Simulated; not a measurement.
## MnO (Manganosite): exchange against the Hubbard U, a fit and a prediction

One exchange coupling of MnO (Manganosite) was computed for several values of U. Fit a simple law to all rows but one, and predict the row left out.

Program: an electronic-structure code. Level of theory: PBEsol with U = 4 eV on Mn d; plane-wave spin-polarised DFT, collinear, PAW, exchange couplings from one run's states; PAW set soft_1. Results are calculated unless marked as measured.

**1. Starting point**

Symmetry: Fm-3m, No. 225, cubic system. The conventional cell has a = 4.446 Å, b = 4.446 Å, c = 4.446 Å, α = 90.00°, β = 90.00°, γ = 90.00°. Mn has 6 O at 2.22 Å nearest. Nearest to O lie 6 Mn at 2.22 Å. Farther neighbours and most contacts between anions are not listed.

**2. The reference run**

Input file input.yaml:

```yaml
crystal:
  lattice:
    - [0.0, 2.223, 2.223]
    - [2.223, 0.0, 2.223]
    - [4.446, 4.446, 0.0]
  atoms:
    - { symbol: Mn, position: [0.0, 0.0, 0.0], spin: 4.2 }
    - { symbol: Mn, position: [0.0, 0.0, 0.5], spin: -4.2 }
    - { symbol: O, position: [0.5, 0.5, 0.25] }
    - { symbol: O, position: [0.5, 0.5, 0.75] }
magnetization:
  spin_polarized: true
kpoints:
  mp_grid: { grid: [10, 10, 5] }
  band_path:
    path:
      - [0.0, 0.0, 0.0]
      - [0.0, 0.0, -0.5]
      - [0.3125, 0.625, 0.125]
      - [0.3125, 0.6875, 0.5]
      - [0.5, 0.5, 0.5]
      - [0.0, 0.0, 0.0]
      - [0.34375, 0.6875, 0.6875]
    npoints: 11
hamiltonian:
  xc: pbesol
  hubbard:
    sites: [{ species: Mn, l: d, u_eff: 4.0, starting_ns: occupation_matrices }]
    projectors: ortho-atomic
  pseudopotentials: { kind: paw, paw: { folder: soft_1 }, xc_functional: pbe }
scf:
  occupations: { method: fermi_dirac, width: 0.05 }
  lower_state_search: "off"
output:
  write_bands: true
  eigenstates:
    nscf_kmesh: { grid: [10, 10, 5] }
    top_band: c42
    exchange_couplings: { magnetic: [{ species: Mn }] }
checkpoint:
  read: ground.run
```

Run with:

```sh
dft run input.yaml --threads 4 --pin off --max-ram 8192MiB --backend cpu --events-out ev --progress --plain --runs-dir out
```

Numbers of over 12 decimals in the logs are rounded to 6 here.

Log:

```text
[...]
k-point 1 ↑: bands = [... 17 lower, 9.6300, 9.6300, 11.2434, 11.2434, 13.9347, 16.0613, 16.3416, 16.3416, ... 6 higher]
  k-point 2 ↑: bands = [... 17 lower, 9.2975, 9.2975, 11.5573, 11.5573, 15.1380, 15.7868, 16.3085, 16.3085, ... 6 higher]
  k-point 57 ↓: bands = [... 17 lower, 9.3336, 9.6895, 10.7518, 11.1977, 16.3891, 16.5248, 16.7842, 17.1320, ... 6 higher]
Occupation matrices written to <dir>
[key lines of the parts left out:]
SCF converged after 10 iterations
Magnetization: -0.0000 μB (21.0000 up, 21.0000 down)
Free energy (F): -8857.391265 eV
Fermi energy:    12.463288 eV
```

Elapsed: 56 s, on 4 threads of Intel Xeon 6975P-C (Granite Rapids), shared host; peak memory 1.2 GiB; 3.6 min of CPU time.

The state is antiferromagnetic, the couplings are taken by the formula for constrained moments, and E = −Σ J_ij e_i·e_j over ordered pairs of unit vectors. The series follows the Mn–Mn pairs at 3.14 Å that are the strongest in this run (other pairs at that distance have -3.00 to -3.00 meV and are not followed). The other runs read the same saved state with another U_eff and converge it again.

**3. The series**

| U (eV) | J (meV) | mean-field temperature (K) | largest moment (μB) | cheapest rotation on the mesh | gap |
| --- | --- | --- | --- | --- | --- |
| 0 | -6.61 | 297 | 4.04 | negative | open |
| 2 | ? | ? | ? | ? | ? |
| 3 | -3.882 | 153 | 4.20 | not negative | open |
| 4 | -3.385 | 120 | 4.23 | not negative | open |
| 5 | -3.001 | 92.7 | 4.25 | not negative | open |
| 6 | -2.698 | 69.8 | 4.27 | not negative | open |

The cheapest rotation is the lowest energy of a small turn of the moments; a negative one marks a state that is not the lowest by its couplings. Wanted: J at U = 2 eV.

**4. The fit**

As a first guess: antiferromagnetic exchange by virtual hops, direct or through an anion, goes as t²/(U + Δ) in its simplest form, with a hopping t and an offset Δ that U does not change. Then 1/|J| is a straight line in U: 1/|J| = a + b U.

| x = U | y = 1/\|J\| | x − x̄ | y − ȳ | fit |
| --- | --- | --- | --- | --- |
| 0 | 0.1513 | -3.6 | -0.130 | 0.1500 |
| 3 | 0.2576 | -0.600 | -0.0240 | 0.2597 |
| 4 | 0.2954 | 0.400 | 0.0138 | 0.2963 |
| 5 | 0.3332 | 1.4 | 0.0516 | 0.3328 |
| 6 | 0.3706 | 2.4 | 0.0890 | 0.3694 |

With x̄ = 3.6 and ȳ = 0.2816, least squares gives b = Σ(x − x̄)(y − ȳ)/Σ(x − x̄)² = 0.03656 and a = ȳ − b x̄ = 0.1500. At x = 2 the line gives y = 0.2231, so J = -4.48 meV.

**5. What came out**

| Quantity | Value |
| --- | --- |
| J predicted by the fit | -4.48 meV |
| J of the withheld run | -4.54 meV |
| mean-field temperature of the withheld run | 191 K |
| largest moment of the withheld run | 4.16 μB |
| its cheapest rotation and gap | not negative, open |

In words: The fit predicts -4.48 meV, and the withheld run gave -4.54 meV: a miss of 1.3 %. The line holds the rows used within 1 % of J. The ratio a/b = 4.1 eV is the offset Δ of this form, an effective number. In 2 of the 6 runs the program gave no Tyablikov temperature (state not lowest and unstable interpolation). At 0 another pair is stronger than the one followed. Where the cheapest rotation is negative the state is not the lowest by its own couplings, or nearly so, and the mean-field temperature can be that of another order; the fit is made on J alone.

What this leaves open: Temperatures are mean-field values for classical spins, which lie above the model's own transition. Against total energies, these couplings put the other orders at 17 meV («antiferro q=(0,1/2,1/2) +−», self-consistent 21) and 70 meV («ferro +», self-consistent 70) a magnetic atom above «antiferro q=(0,0,1/2) +−» (free energies at a smearing of 0.05 eV; pairs out to 9.4 Å, the last 1 Å of which moves the sums by up to 0.086 meV; q in fractions of the reciprocal vectors of the smallest cell). The cell is a database entry; whether it is the phase that this substance takes at low temperature was not checked, so the results belong to this structure alone. The program's own search for lower states was off in the run that this rests on.

[Logs and program files are shortened in this print: banners, set-up blocks, solver, clock and traceback lines can be left out without a mark of their own.]

[Logs are printed without paths, hosts, clocks, repeated set-up lines and the standing remarks that a program may print on its own settings, such as how far it seeks lower states.]

[Hosts, paths, dates, database ids (printed as entryN), source tags and the programs' standing remarks are cut or masked in the printed files.]

[Where a cell is said to come from a database of computed structures, the database is the Materials Project.]
